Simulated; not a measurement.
# Na_i (6-fold void) (+1) in a 60-atom cell of Na3BrO (Pm-3m), part 2 of 2

Aim: the structure, spin and electronic states of Na_i (6-fold void) in Na3BrO (Pm-3m) with charge +1. The model is a cell of 60 host atoms with 1 Na put in.

Plane-wave PAW DFT, PBEsol; relaxation and single points of a defect supercell at fixed charge in a uniform background.

So far: Starting point; Relaxation, PBEsol.

### 3. Levels and charges at this geometry

Level of this step: plane-wave PAW DFT, PBEsol; single point of a charged defect supercell on the structure relaxed with PBEsol.

The relaxed structure is kept and the sampling changed to a 2×2×2 shifted mesh. This run also reports how far each state near the gap is spread.

The sampling is now a 2×2×2 shifted mesh.

Input file qp1.point/input.yaml:

```yaml
crystal:
  checkpoint: "../qp1.relax.run"
  host: checkpoint
total_charge: 1
basis:
  ecutwfc: 420
  xc_grid: 2
hamiltonian:
  xc: pbesol
kpoints:
  mp_grid: { grid: [2, 2, 2], shift: [0.5, 0.5, 0.5] }
scf:
  occupations: { method: fermi_dirac, width: 0.01 }
  max_iter: 100
output:
  forces: true
  eigenvalues: true
  charged_corrections:
    epsilon: 3.26
    static_epsilon: 9.4
    defect_position: [0.833333, 0.583333, 0.0]
  eigenstates: { localisation: true }
  populations: true
  band_densities: [{ bands: [v1, v1] }, { bands: [c1, c1] }]
  write_density: true
  write_potential: true
  volumetric_format: npy
checkpoint:
  read: "../qp1.relax.run"
  write: "../qp1.point.run"
  compress: false
  write_wavefunctions: false
  write_every: 100000
```

The run is started by

```
$ dft run input.yaml --threads 4 --pin off --max-ram 7536MiB --backend cpu --events-out ev --progress --plain --runs-dir out
```

Numbers of over 12 decimals in the logs are rounded to 6 here.

The log of the run:

```text
[...]
crystal.checkpoint: the structure is that of <dir>, a `relax` run, at its step 14: its result, under pbesol at a charge of 1 e; 61 atoms read, 0 with a starting moment; crystal.structure_sha256 for this input is
[...]
Crystal: 61 atoms, lattice volume = 1124.429 Å³
Basis set: ecut = 420 eV, 22007 PW (Γ), exchange–correlation on 144×180×128 points (8 copies of the dense FFT grid, shifted against one another)
Bands: 305, of which v1, the nominal top of the filled ones, is band 244 counted from 1 (243 counted from 0)
Symmetry: 1 space group operations
[...]
k-points: 4 of 8 (time reversal used)
[...]
SCF iter   5: F=-94231.823899 eV  HF=-94231.823899 eV  |F-HF|=1.72e-8  |Δ(HF+E_count)|=   5.03e-7  Δρ=2.27e-6  dr2=5.59e-8  ethr=2.05e-11  ⟨swp⟩=9.0  Hψ=7939  notcnv=0
SCF 1 converged in 5 iterations: F = -94231.823899 eV  dr2 = 5.59e-8
[...]
SCF converged after 5 iterations
Free energy (F): -94231.823899 eV
[...]
Internal energy: -94231.823899 eV  (E = F + TS)
E sigma→0 (E₀):  -94231.823899 eV
Fermi energy:    4.971660 eV
[...]
--- Forces (eV/Å), atoms counted from 1 ---
  atom   1  Na    -0.00015346    -0.00076617    -0.00051078
  atom   2  Na     0.00060891     0.00013247     0.00013045
  [... 6 atoms left out ...]
  atom   9  Na    -0.00008264    -0.00128179     0.00081301
  [... 5 atoms left out ...]
  atom  15  O      0.00056842    -0.00069365    -0.00135962
  [... 14 atoms left out ...]
  atom  30  O      0.00025390    -0.00014331     0.00107321
  [... 6 atoms left out ...]
  atom  37  Na    -0.00001856     0.00046896     0.00000492
  [... 2 atoms left out ...]
  atom  40  Br     0.00115404     0.00176050    -0.00092255
  [... 1 atom left out ...]
  atom  42  Br    -0.00107447     0.00184851    -0.00250912
  atom  43  O     -0.00071330     0.00125653     0.00184021
  [... 7 atoms left out ...]
  atom  51  Na    -0.00010824    -0.00052669     0.00093734
  [... 6 atoms left out ...]
  atom  58  O     -0.00001714    -0.00015295    -0.00046192
  [... 2 atoms left out ...]
  atom  61  Na    -0.00069167     0.00025799     0.00186686
  max |Σ_I F_I| component: 1.91e-5 eV/Å
--- Charged-cell corrections in eV (Makov–Payne, q = +1.000 e, ε = 3.260 of the electrons, 9.400 with the ions) ---
[...]
E_corr1          = +0.589695  (monopole, q²α_M/2εL)
  F Makov-Payne    = n/a  (the rows are of the electrons' constant alone; dft place-levels tells what screens the charge)
[...]
--- Band table (eV) ---
[...]
[... further k-points left out ...]
--- Löwdin populations: 61 sites ---
  site symbol       q [e]
     0     Na      8.3339
     1     Na      8.3339
  [... 6 atoms left out ...]
     8     Na      8.3326
  [... 5 atoms left out ...]
    14      O      7.2578
  [... 14 atoms left out ...]
    29      O      7.2577
  [... 6 atoms left out ...]
    36     Na      8.3326
  [... 2 atoms left out ...]
    39     Br      7.5264
  [... 1 atom left out ...]
    41     Br      7.5264
    42      O      7.2578
  [... 7 atoms left out ...]
    50     Na      8.3355
  [... 6 atoms left out ...]
    57      O      7.2577
  [... 2 atoms left out ...]
    60     Na      8.3306
  spilling = 0.004387 (of n_electrons = 488.000000)
--- Band densities, each state counted as filled ---
  window                                       electrons  max residual (eV)  cut levels
  bands: [v1, v1]                               2.000000             3.4e-9           0
  bands: [c1, c1]                               2.000000             1.0e-4           0
```

Run time: 1.7 min. Hardware: 4 threads of Arm Neoverse V1, shared host; peak memory 5.4 GiB.

Under PBEsol at a 2×2×2 shifted mesh the largest force component on this structure is 0.00 eV/Å.

From eigenstates.tsv, first k-point; energies on the run's zero. The participation number counts the atoms that a state is spread over, of 61; bands count from 0.

```
spin  band  energy (eV)  occupation  participation  largest share on  share
both   238        3.614        2.00           10.5               O60   0.16
both   239        3.623        2.00           10.2               O60   0.16
both   240        3.660        2.00           11.1               O59   0.17
both   241        3.672        2.00            9.7               O59   0.23
both   242        3.692        2.00            3.6               O59   0.51
both   243        3.710        2.00            4.1               O59   0.46
both   244        6.410        0.00           58.1              Na51   0.03
both   245        6.958        0.00           57.0               Na5   0.02
both   246        7.413        0.00           56.8              Na31   0.03
both   247        7.607        0.00           48.0              Na51   0.05
both   248        8.005        0.00           50.7              Na51   0.04
```

Under PBEsol at the first k-point of a 2×2×2 shifted mesh, the highest filled state is spread over 4 of 61 atoms, and the lowest empty one, 2.70 eV above it, is spread over 58 of 61 atoms.

Valence electrons by atom (Löwdin), nearest atoms first, with the excess over far atoms of the same element, which can also hold differences between inequivalent host sites (the log counts sites from 0):

```
atom  distance from the centre (Å)  electrons  excess
Na61                          1.04      8.331  -0.003
Na51                          2.31      8.336   0.002
Br42                          2.46      7.526  -0.005
Br40                          2.46      7.526  -0.005
 Na9                          2.55      8.333  -0.001
Na37                          2.56      8.333  -0.001
 O15                          3.00      7.258  -0.007
 O43                          3.01      7.258  -0.007
```

Smooth density of the highest filled band in the ab plane at fractional z = 1.000, through the centre, with atoms of Na and Br within 0.45 Å of it.

Ten steps, logarithmic in the rise over the least value, from '0' (-0.03 × 1e-3 Å⁻³) to '9' (6.77 × 1e-3 Å⁻³), each cell a mean:
```
32210000112221100011211111344
42110011345532111135410011345
21100113567642111134200001222
10000123333321111111001100111
11001134665421111111122211100
11001245665310001113565432100
00001123321111112225887532100
01100011111222125633776421100
12221111134321136873343211001
34542111599611136764211100011
57763111697311123432100011112
06762122221111011111000123455
42531122211121100000001235788
41110011134443210011001235677
11111012467653210111001123443
11111112443432110000000111111
11111113566532100011111100000
54111124666421000123332100013
42001123443210001134543111114
11000011111100012220332111111
00111000011100123554221111111
22321110144201123443210000111
45532110133101111211111100112
24431100010000000001111111122
```
Columns run along a (10.2 Å), rows up along b (12.8 Å). Atoms in or near the plane, at fractional coordinates: Na at (0.00, 0.25), Na at (0.33, 0.08), Na at (0.65, 0.40), Br at (0.00, 0.00), Br at (0.34, 0.33), Br at (0.67, 0.17), Na at (0.02, 0.77), Na at (0.33, 0.58), Na at (0.67, 0.92), Br at (0.01, 0.49), Br at (0.33, 0.83), Br at (0.65, 0.67).

Smooth density of the lowest empty band in the ab plane at fractional z = 1.000, through the centre, with atoms of Na and Br within 0.45 Å of it.

Ten steps, logarithmic in the rise over the least value, from '0' (0.04 × 1e-2 Å⁻³) to '9' (1.01 × 1e-2 Å⁻³), each cell a mean:
```
88615666554455666654345540688
74356665312224566457635540477
35677642677753565345456654322
55666527967853566555566666666
66455348977624666665555667765
87455415764246666543322467755
55676542124566664467883367765
77777665555666644777994478887
76666666543355535899963678887
32135565366345532566357788775
88733554354356654445678887536
88853565545566666777888875389
77635666655455677777778762599
64456665411103566567567762267
35666653478872355488567765322
56666534777983466444567666655
44566436878853567665555666665
75356533665335676532321356545
64566553223466664378885045535
55666665555566532786785156654
55556666533355414887762466666
22234555366345531455335666654
77622454354356554444566666435
68832555445566666666666653477
```
Columns run along a (10.2 Å), rows up along b (12.8 Å). Atoms in or near the plane, at fractional coordinates: Na at (0.00, 0.25), Na at (0.33, 0.08), Na at (0.65, 0.40), Br at (0.00, 0.00), Br at (0.34, 0.33), Br at (0.67, 0.17), Na at (0.02, 0.77), Na at (0.33, 0.58), Na at (0.67, 0.92), Br at (0.01, 0.49), Br at (0.33, 0.83), Br at (0.65, 0.67).

Valence density in the ab plane at fractional z = 1.000, through the centre, with atoms of Na and Br within 0.45 Å of it. It is the smooth field of the valence electrons, not physical close to the nuclei.

Values in e/Å³, 13 rows by 16 columns, each cell a mean:
```
 1  0  0  0  0  0  0  0  0  0  6  4  0  0  1  1
 0  0  0  0  1  1  1  0  0  1  6  2  0  0  0  0
 9  2  0  0  1  1  1  0  0  0  0  0  0  0  0  1
 4  0  0  0  0  0  0  0  0  0  1  1  0  0  0  1
 0  0  0  0  0  2  1  0  0  1  1  1  0  0  0  0
 1  1  0  0  2 11  2  0  0  0  0  0  0  0  0  0
 1  1  0  0  0  0  0  0  0  0  0  0  0  0  0  1
 1  0  0  0  0  1  1  0  0  2 10  2  0  0  0  1
 0  0  0  0  1  1  1  0  0  1  3  0  0  0  0  0
10  1  0  0  1  1  0  0  0  0  0  0  0  0  0  5
 1  0  0  0  0  0  0  0  0  1  1  1  1  0  0  1
 0  0  0  0  1 10  2  0  0  1  1  1  0  0  0  0
 1  1  0  0  1  4  0  0  0  0  0  0  0  0  0  1
```
Columns run along a (10.2 Å), rows up along b (12.8 Å). Atoms in or near the plane, at fractional coordinates: Na at (0.00, 0.25), Na at (0.33, 0.08), Na at (0.65, 0.40), Br at (0.00, 0.00), Br at (0.34, 0.33), Br at (0.67, 0.17), Na at (0.02, 0.77), Na at (0.33, 0.58), Na at (0.67, 0.92), Br at (0.01, 0.49), Br at (0.33, 0.83), Br at (0.65, 0.67).

From the caveats of place-levels on the PBEsol run of this state at a 2×2×2 shifted mesh, each cut to its opening words:

- charge +1: it parts from the run at its places by a charge that spreads by about 4.1 Å along one vector (1.6 Å or more is wide), by its potential at epsilon 3.26, taken [...]
- charge +1: its alignment with the host at atomic sites is doubtful: a part of the defect, Na at [0.8334, 0.5836, 0.3766], stands 3.42 Å off the defect's place or the [...]
- charge +1: its alignment with the host at atomic sites is doubtful: the mean over the far sites moves by -0.0576 eV from their farther parts to their nearer, more than [...]
- charge +1: the far atoms show a dipole or second moment of the defect's charge, for which the correction takes or leaves out 0.102 eV: further moments aren't read, and [...]
- charge +1: its displacements don't fall off away from the defect: farther atoms stand 0.023 Å off the host's places

### 4. Results

```yaml
charge: +1
total_moment: none, the run has no spin polarisation
energy_gained_in_the_first_finished_relaxation_of_this_state_as_set_up: 3.50 eV, from the start as set up
largest_displacement_from_the_places_given_at_the_start: 1.15 Å
neighbours_of_na61: O 2.34, O 2.34, Na 2.38, Br 2.73, Br 2.73, Na 2.79, Na 2.79 Å
highest_filled_state_at_the_first_k_point: spread over 4 of 61 atoms
lowest_empty_state_at_the_first_k_point: 2.70 eV above it, spread over 58 of 61 atoms
```

At charge +1 the cell relaxes by 3.50 eV from its start (a figure that depends in part on that start) in its first finished relaxation; after the last one (PBEsol) atoms stand up to 1.15 Å from the places given at the start; at the first k-point the highest filled state is spread over 4 of 61 atoms and the lowest empty one lies 2.70 eV above it. place-levels (PBEsol) holds charge +1 at 0 μB, and puts (+1/0) at 1.98 eV (with band filling) above the valence top, with a gap of 1.94 eV. The energy fell by 3.504 eV from the randomly displaced start; against the sites as typed, Na36 ends farthest off, by 1.15 Å, once the mean shift is taken out. Na61 ends 1.04 Å from where it was put, so the defect's name tells the start alone. Against a neutral run at the same places, place-levels reads the difference in charge as wide (4.11 Å where it is widest against the cell, wide from 1.57 Å); the carrier so read can be that of either run. Limits: PBEsol makes the gap too small and tends to spread out bound carriers.

[Logs are printed without paths, hosts, clocks, repeated set-up lines and the standing remarks that a program may print on its own settings, such as how far it seeks lower states.]

[Hosts, paths, dates, database ids (printed as entryN), source tags and the programs' standing remarks are cut or masked in the printed files.]

[A defect's name tells the site on which it was built; relaxed atoms can leave that site.]

[For some hosts the program warned that the k-mesh of the response run may be too coarse for force constants and the static dielectric constant; such warnings are not shown here.]
